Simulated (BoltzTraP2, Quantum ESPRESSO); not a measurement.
**Carriers in BP**

Aim: where do the bands of BP have their extrema, how heavy are electrons and holes, and what Seebeck coefficient follows?

Program: Quantum ESPRESSO 7.5. Level of theory: DFT LDA, scalar-relativistic, plane waves, PseudoDojo norm-conserving pseudopotentials. Results are calculated unless marked as measured.

### Step 1. The starting structure

Symmetry: F-43m, No. 216, cubic system. Conventional cell: a = 4.538 Å, b = 4.538 Å, c = 4.538 Å, α = 90.00°, β = 90.00°, γ = 90.00°. Nearest to B lie 4 P at 1.97 Å. Nearest to P lie 4 B at 1.97 Å. Farther neighbours are not listed.

### Step 2. A first look on a coarse mesh

A coarse mesh with broad smearing shows cheaply whether there is a gap and how far the cell is from rest. The later settings follow from it.

Input file probe.in:

```
&control
   calculation = 'scf'
   prefix = 'x'
   outdir = './tmp'
   pseudo_dir = './pseudo'
   tprnfor = .true.
   tstress = .true.
   verbosity = 'high'
/
&system
   ibrav = 0
   nat = 2
   ntyp = 2
   ecutwfc = 76.0
   occupations = 'smearing'
   smearing = 'gaussian'
   degauss = 0.01
/
&electrons
   conv_thr = 1.0d-07
   mixing_beta = 0.7
   electron_maxstep = 100
/
ATOMIC_SPECIES
 B      10.8100  B.upf
 P      30.9738  P.upf
CELL_PARAMETERS angstrom
     0.000000000    2.269000000    2.269000000
     2.269000000    0.000000000    2.269000000
     2.269000000    2.269000000    0.000000000
ATOMIC_POSITIONS crystal
 B      0.000000000   0.000000000   0.000000000
 P      0.750000000   0.750000000   0.750000000
K_POINTS automatic
 6 6 6 0 0 0
```

The run is started by

```
> OMP_NUM_THREADS=1 mpirun -n 8 pw.x -nk 8 -in probe.in > probe.out
```

Log:

```text
Program PWSCF v.7.5

     This program is part of the open-source Quantum ESPRESSO suite
     for quantum simulation of materials; please cite
         "P. Giannozzi et al., J. Phys.:Condens. Matter 21 395502 (2009);
         "P. Giannozzi et al., J. Phys.:Condens. Matter 29 465901 (2017);
         "P. Giannozzi et al., J. Chem. Phys. 152 154105 (2020);
     in publications or presentations arising from this work. More details at

     Message from routine setup:
     using ibrav=0 with symmetry is DISCOURAGED, use correct ibrav instead

     G-vector sticks info
     --------------------
     sticks:   dense  smooth     PW     G-vecs:    dense   smooth      PW
     Sum         769     769    241                14163    14163    2421

     Using Slab Decomposition

     bravais-lattice index     =            0
     lattice parameter (alat)  =       6.0638  a.u.
     unit-cell volume          =     157.6631 (a.u.)^3
     number of atoms/cell      =            2
     number of atomic types    =            2
     number of electrons       =         8.00
     number of Kohn-Sham states=            8
     kinetic-energy cutoff     =      76.0000  Ry
     charge density cutoff     =     304.0000  Ry
     scf convergence threshold =      1.0E-07
     mixing beta               =       0.7000
     number of iterations used =            8  plain     mixing
     Exchange-correlation= SLA  PW   NOGX NOGC
                           (   1   4   0   0   0   0   0)

     celldm(1)=   6.063849  celldm(2)=   0.000000  celldm(3)=   0.000000
     celldm(4)=   0.000000  celldm(5)=   0.000000  celldm(6)=   0.000000

     crystal axes: (cart. coord. in units of alat)
               a(1) = (   0.000000   0.707107   0.707107 )
               a(2) = (   0.707107   0.000000   0.707107 )
               a(3) = (   0.707107   0.707107   0.000000 )

     reciprocal axes: (cart. coord. in units 2 pi/alat)
               b(1) = ( -0.707107  0.707107  0.707107 )
               b(2) = (  0.707107 -0.707107  0.707107 )
               b(3) = (  0.707107  0.707107 -0.707107 )

     PseudoPot. # 1 for B  read from file:
     ./pseudo/B.upf
     Pseudo is Norm-conserving + core correction, Zval =  3.0
     Using radial grid of 1498 points,  4 beta functions with:
                l(1) =   0
                l(2) =   0
                l(3) =   1
                l(4) =   1

     PseudoPot. # 2 for P  read from file:
     ./pseudo/P.upf
     Pseudo is Norm-conserving + core correction, Zval =  5.0
     Using radial grid of 1298 points,  6 beta functions with:
                l(1) =   0
                l(2) =   0
                l(3) =   1
                l(4) =   1
                l(5) =   2
                l(6) =   2

     atomic species   valence    mass     pseudopotential
     B                 3.00    10.81000     B ( 1.00)
     P                 5.00    30.97380     P ( 1.00)

     24 Sym. Ops. (no inversion) found

                                    s                        frac. trans.

      isym =  1     identity

 cryst.   s( 1) = (     1          0          0      )
                  (     0          1          0      )
                  (     0          0          1      )

 cart.    s( 1) = (  1.0000000 -0.0000000  0.0000000 )
                  ( -0.0000000  1.0000000  0.0000000 )
                  ( -0.0000000  0.0000000  1.0000000 )

      isym =  2     180 deg rotation - cart. axis [0,0,1]

 cryst.   s( 2) = (     0          1         -1      )
                  (     1          0         -1      )
                  (     0          0         -1      )

 cart.    s( 2) = ( -1.0000000  0.0000000  0.0000000 )
                  (  0.0000000 -1.0000000  0.0000000 )
                  (  0.0000000 -0.0000000  1.0000000 )

      isym =  3     180 deg rotation - cart. axis [0,1,0]

 cryst.   s( 3) = (     0         -1          1      )
                  (     0         -1          0      )
                  (     1         -1          0      )

 cart.    s( 3) = ( -1.0000000 -0.0000000 -0.0000000 )
                  (  0.0000000  1.0000000 -0.0000000 )
                  (  0.0000000  0.0000000 -1.0000000 )

      isym =  4     180 deg rotation - cart. axis [1,0,0]

 cryst.   s( 4) = (    -1          0          0      )
                  (    -1          0          1      )
                  (    -1          1          0      )

 cart.    s( 4) = (  1.0000000  0.0000000 -0.0000000 )
                  ( -0.0000000 -1.0000000 -0.0000000 )
                  ( -0.0000000 -0.0000000 -1.0000000 )

      isym =  5     120 deg rotation - cart. axis [-1,-1,-1]

 cryst.   s( 5) = (     0          0          1      )
[...]
cart.    s( 5) = (  0.0000000  1.0000000 -0.0000000 )
[...]
isym =  6     120 deg rotation - cart. axis [-1,1,1]

 cryst.   s( 6) = (     1         -1          0      )
[...]
cart.    s( 6) = ( -0.0000000 -1.0000000 -0.0000000 )
[...]
isym =  7     120 deg rotation - cart. axis [1,1,-1]

 cryst.   s( 7) = (    -1          1          0      )
[...]
cart.    s( 7) = ( -0.0000000  1.0000000  0.0000000 )
[...]
isym =  8     120 deg rotation - cart. axis [1,-1,1]

 cryst.   s( 8) = (     0          0         -1      )
[...]
cart.    s( 8) = (  0.0000000 -1.0000000  0.0000000 )
[...]
isym =  9     120 deg rotation - cart. axis [1,1,1]

 cryst.   s( 9) = (     0          1          0      )
[...]
cart.    s( 9) = ( -0.0000000  0.0000000  1.0000000 )
[...]
isym = 10     120 deg rotation - cart. axis [-1,1,-1]

 cryst.   s(10) = (    -1          0          1      )
[...]
cart.    s(10) = (  0.0000000 -0.0000000  1.0000000 )
[...]
isym = 11     120 deg rotation - cart. axis [1,-1,-1]

 cryst.   s(11) = (     1          0         -1      )
[...]
cart.    s(11) = (  0.0000000  0.0000000 -1.0000000 )
[...]
isym = 12     120 deg rotation - cart. axis [-1,-1,1]

 cryst.   s(12) = (     0         -1          0      )
[...]
cart.    s(12) = ( -0.0000000 -0.0000000 -1.0000000 )
[...]
isym = 13     inv. 180 deg rotation - cart. axis [1,1,0]

 cryst.   s(13) = (     1          0         -1      )
[...]
cart.    s(13) = (  0.0000000 -1.0000000  0.0000000 )
[...]
occupation numbers
     1.0000   1.0000   1.0000   1.0000   0.0000   0.0000   0.0000   0.0000

          k = 0.1179 0.1179-0.1179 (  1781 PWs)   bands (ev):

    -5.8745   6.2102   8.3669   8.3669  13.0129  13.3087  13.3087  17.6199

     occupation numbers
     1.0000   1.0000   1.0000   1.0000   0.0000   0.0000   0.0000   0.0000

          k = 0.2357 0.2357-0.2357 (  1760 PWs)   bands (ev):

    -4.4576   2.3251   7.5678   7.5678  12.9037  13.8545  13.8545  18.9634

     occupation numbers
     1.0000   1.0000   1.0000   1.0000   0.0000   0.0000   0.0000   0.0000

          k =-0.3536-0.3536 0.3536 (  1772 PWs)   bands (ev):

    -3.0424   0.0189   7.2799   7.2799  12.7947  13.7098  13.7098  18.9633

     occupation numbers
     1.0000   1.0000   1.0000   1.0000   0.0000   0.0000   0.0000   0.0000

          k = 0.2357 0.0000-0.0000 (  1792 PWs)   bands (ev):

    -5.7078   7.1248   7.3020   7.3020  11.4289  14.8445  14.8445  15.8633

     occupation numbers
     1.0000   1.0000   1.0000   1.0000   0.0000   0.0000   0.0000   0.0000

          k = 0.3536 0.1179-0.1179 (  1756 PWs)   bands (ev):

    -4.5853   3.7455   6.5073   6.5197  11.9249  15.1667  15.6026  15.9122

     occupation numbers
     1.0000   1.0000   1.0000   1.0000   0.0000   0.0000   0.0000   0.0000

          k =-0.2357-0.4714 0.4714 (  1767 PWs)   bands (ev):

    -2.8950   0.7236   5.4653   6.4603  12.2696  15.3366  15.4336  17.8618

     occupation numbers
     1.0000   1.0000   1.0000   1.0000   0.0000   0.0000   0.0000   0.0000

          k =-0.1179-0.3536 0.3536 (  1771 PWs)   bands (ev):

    -3.4461   1.5665   5.0140   7.1439  12.9276  14.7982  15.2737  18.7571

     occupation numbers
     1.0000   1.0000   1.0000   1.0000   0.0000   0.0000   0.0000   0.0000

          k = 0.0000-0.2357 0.2357 (  1773 PWs)   bands (ev):

[...]
occupation numbers
[...]
k = 0.4714 0.0000-0.0000 (  1752 PWs)   bands (ev):

[...]
occupation numbers
[...]
k =-0.1179-0.5893 0.5893 (  1758 PWs)   bands (ev):

[...]
occupation numbers
[...]
k =-0.0000-0.4714 0.4714 (  1766 PWs)   bands (ev):

[...]
occupation numbers
[...]
k =-0.7071 0.0000 0.0000 (  1756 PWs)   bands (ev):

    -1.5457   0.5418   4.9231   4.9231  10.3428  10.5852  20.9678  20.9678

     occupation numbers
     1.0000   1.0000   1.0000   1.0000   0.0000   0.0000   0.0000   0.0000

          k =-0.2357-0.4714 0.7071 (  1764 PWs)   bands (ev):

    -3.2380   2.5637   4.0268   5.7682  12.9781  14.4738  15.4733  18.4377

     occupation numbers
     1.0000   1.0000   1.0000   1.0000   0.0000   0.0000   0.0000   0.0000

          k =-0.1179-0.3536 0.5893 (  1756 PWs)   bands (ev):

    -1.9378   0.9749   3.5402   5.0510  13.4577  14.6963  17.5288  18.1083

     occupation numbers
     1.0000   1.0000   1.0000   1.0000   0.0000   0.0000   0.0000   0.0000

          k =-0.7071 0.2357 0.0000 (  1766 PWs)   bands (ev):

    -1.3418   0.9149   3.7254   3.8382  12.8144  13.3877  18.0789  18.6920

     occupation numbers
     1.0000   1.0000   1.0000   1.0000   0.0000   0.0000   0.0000   0.0000

     the Fermi energy is     9.6465 ev

!    total energy              =     -19.88979683 Ry
     estimated scf accuracy    <          5.4E-09 Ry
     smearing contrib. (-TS)   =      -0.00000000 Ry
     internal energy E=F+TS    =     -19.88979683 Ry

     The total energy is F=E-TS. E is the sum of the following terms:
     one-electron contribution =       6.47642094 Ry
     hartree contribution      =       1.25903512 Ry
     xc contribution           =      -6.64201335 Ry
     ewald contribution        =     -20.98323954 Ry

     convergence has been achieved in   6 iterations

     Forces acting on atoms (cartesian axes, Ry/au):

     atom    1 type  1   force =     0.00000000    0.00000000    0.00000000
     atom    2 type  2   force =     0.00000000   -0.00000000   -0.00000000
     The non-local contrib.  to forces
     atom    1 type  1   force =    -0.00000000   -0.00000000   -0.00000000
     atom    2 type  2   force =     0.00000000    0.00000000    0.00000000
     The ionic contribution  to forces
     atom    1 type  1   force =    -0.00000000   -0.00000000   -0.00000000
     atom    2 type  2   force =    -0.00000000   -0.00000000   -0.00000000
     The local contribution  to forces
     atom    1 type  1   force =     0.00000000    0.00000000    0.00000000
     atom    2 type  2   force =    -0.00000000    0.00000000    0.00000000
     The core correction contribution to forces
     atom    1 type  1   force =     0.00000000    0.00000000   -0.00000000
     atom    2 type  2   force =    -0.00000000   -0.00000000   -0.00000000
     The Hubbard contrib.    to forces
     atom    1 type  1   force =     0.00000000    0.00000000    0.00000000
     atom    2 type  2   force =     0.00000000    0.00000000    0.00000000
     The SCF correction term to forces
     atom    1 type  1   force =     0.00000000   -0.00000000    0.00000000
     atom    2 type  2   force =    -0.00000000    0.00000000    0.00000000

     Total force =     0.000000     Total SCF correction =     0.000000

     Computing stress (Cartesian axis) and pressure

          total   stress  (Ry/bohr**3)                   (kbar)     P=      -54.67
  -0.00037161   0.00000000   0.00000000          -54.67        0.00        0.00
  -0.00000000  -0.00037161   0.00000000           -0.00      -54.67        0.00
   0.00000000   0.00000000  -0.00037161            0.00        0.00      -54.67

     kinetic stress (kbar)   5806.73      0.00     -0.00
                                0.00   5806.73     -0.00
                               -0.00     -0.00   5806.73

     local   stress (kbar)   -703.97      0.00      0.00
                                0.00   -703.97      0.00
                                0.00      0.00   -703.97

     nonloc. stress (kbar)   2776.38     -0.00     -0.00
                               -0.00   2776.38     -0.00
                               -0.00     -0.00   2776.38

     hartree stress (kbar)    391.57      0.00      0.00
                                0.00    391.57      0.00
                                0.00      0.00    391.57

     exc-cor stress (kbar)   -786.58      0.00      0.00
                                0.00   -786.58      0.00
                                0.00      0.00   -786.58

     corecor stress (kbar)  -1012.77      0.00      0.00
                                0.00  -1012.77     -0.00
                                0.00     -0.00  -1012.77

     ewald   stress (kbar)  -6526.03      0.00      0.00
                                0.00  -6526.03      0.00
                                0.00      0.00  -6526.03

     hubbard stress (kbar)      0.00      0.00      0.00
                                0.00      0.00      0.00
                                0.00      0.00      0.00

     DFT-D   stress (kbar)      0.00      0.00      0.00
[...]
XDM     stress (kbar)      0.00      0.00      0.00
[...]
dft-nl  stress (kbar)      0.00      0.00      0.00
                                0.00      0.00      0.00
                                0.00      0.00      0.00

     TS-vdW  stress (kbar)      0.00      0.00      0.00
                                0.00      0.00      0.00
                                0.00      0.00      0.00

     MDB     stress (kbar)      0.00      0.00      0.00
                                0.00      0.00      0.00
                                0.00      0.00      0.00

     3D-RISM stress (kbar)      0.00      0.00      0.00
                                0.00      0.00      0.00
                                0.00      0.00      0.00

     Writing all to output data dir ./tmp/x.save/ :
     XML data file, charge density, pseudopotentials, collected wavefunctions

   JOB DONE.
```

Elapsed: 1.3 s, on 8 MPI ranks of Arm Neoverse V1, shared host; peak memory 0.08 GiB.

A gap read on the k-mesh alone can miss the band edges.

Numbers from this step:

- free energy: -270.6145 eV
- energy per atom: -135.3072 eV
- volume per atom: 11.68 Å³
- pressure: -5.467 GPa
- gap on the ground-state mesh: 1.315 eV

The cell starts stretched (-5.5 GPa), and the mesh shows a gap of 1.31 eV.

(Part 1 of 5 ends here.)

[Launcher and loader lines and one remark on files are left out of these logs.]

[Logs are printed without paths, hosts, clocks, repeated set-up lines and the standing remarks that a program may print on its own settings, such as how far it seeks lower states.]

[Hosts, paths, dates, database ids (printed as entryN), source tags and the programs' standing remarks are cut or masked in the printed files.]
